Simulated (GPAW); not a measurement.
Computed results, one entry a study.

WO3 (P4/nmm): one start, several treatments of the self-energy. It takes space group P4/nmm (No. 129, tetragonal). The conventional cell has a = 5.303 Å, b = 5.303 Å, c = 3.935 Å, α = 90.00°, β = 90.00°, γ = 90.00°. W has 6 O at 1.73 to 2.21 Å nearest. O has 2 W at 1.89 Å nearest. Nearest to O lie 2 W at 1.73 to 2.21 Å. Farther neighbours and most contacts between anions are not listed. The calculation used DFT, LDA, plane waves, PAW (and 3 further levels or steps) in GPAW 26.7.0, with cutoff 600 eV, GPAW PAW setups 1.2.1 data release, 2×2×4 k-mesh, nbands 382 in one of its runs. The G0W0, Godby-Needs plasmon pole is 1.821 eV. The one-shot HSE06 is 2.675 eV and the G0W0, extrapolated in the cutoff is 2.017 eV. The one-shot PBE0 is 3.312 eV and the G0W0, full frequency, Hilbert transform is 1.796 eV. The known limits are not at the basis limit; no spin-orbit coupling; coarse k mesh. It took 6 runs, 8.4 min in all on 4 MPI ranks of Arm Neoverse V2, shared host (the runs of this entry). One-shot HSE06: +0.854 eV against G0W0, Godby-Needs plasmon pole. G0W0, extrapolated in the cutoff: +0.196 eV against G0W0, Godby-Needs plasmon pole, at other bands or cutoff, so not like for like. The database entry behind the starting cell lists a temperature of 1200 K. The cell and positions come from the Crystallography Open Database and are kept as given unless a step says otherwise. Limits: no spin-orbit coupling. Bands and cutoff are finite, so the gap is not at the basis limit. The miss can reach some tenths of an eV and take either sign; the mesh is an error of its own. The program warns of a poor linear fit in the extrapolation of some level, so the extrapolated values are rough. The 2×2×4 mesh is coarse for this cell, which bears on the long-range parts of exchange and screening.

```xyz
8
Lattice="5.3031 0.0000 0.0000 0.0000 5.3031 0.0000 0.0000 0.0000 3.9348" Properties=species:S:1:pos:R:3 pbc="T T T"
W     2.6516    0.0000    3.6735
W     0.0000    2.6516    0.2613
O     1.3258    3.9773    0.0000
O     3.9773    3.9773    0.0000
O     3.9773    1.3258    0.0000
O     1.3258    1.3258    0.0000
O     2.6516    0.0000    1.9438
O     0.0000    2.6516    1.9910
```

[Paths, hosts, dates, memory and timing lines, banners, echoed tables and standing remarks are left out of the program output.]

[Logs are printed without paths, hosts, clocks, repeated set-up lines and the standing remarks that a program may print on its own settings, such as how far it seeks lower states.]

[Runs of the session that timed out or met a known fault of the program may be left out.]

[Hosts, paths, dates, database ids (printed as entryN), source tags and the programs' standing remarks are cut or masked in the printed files.]
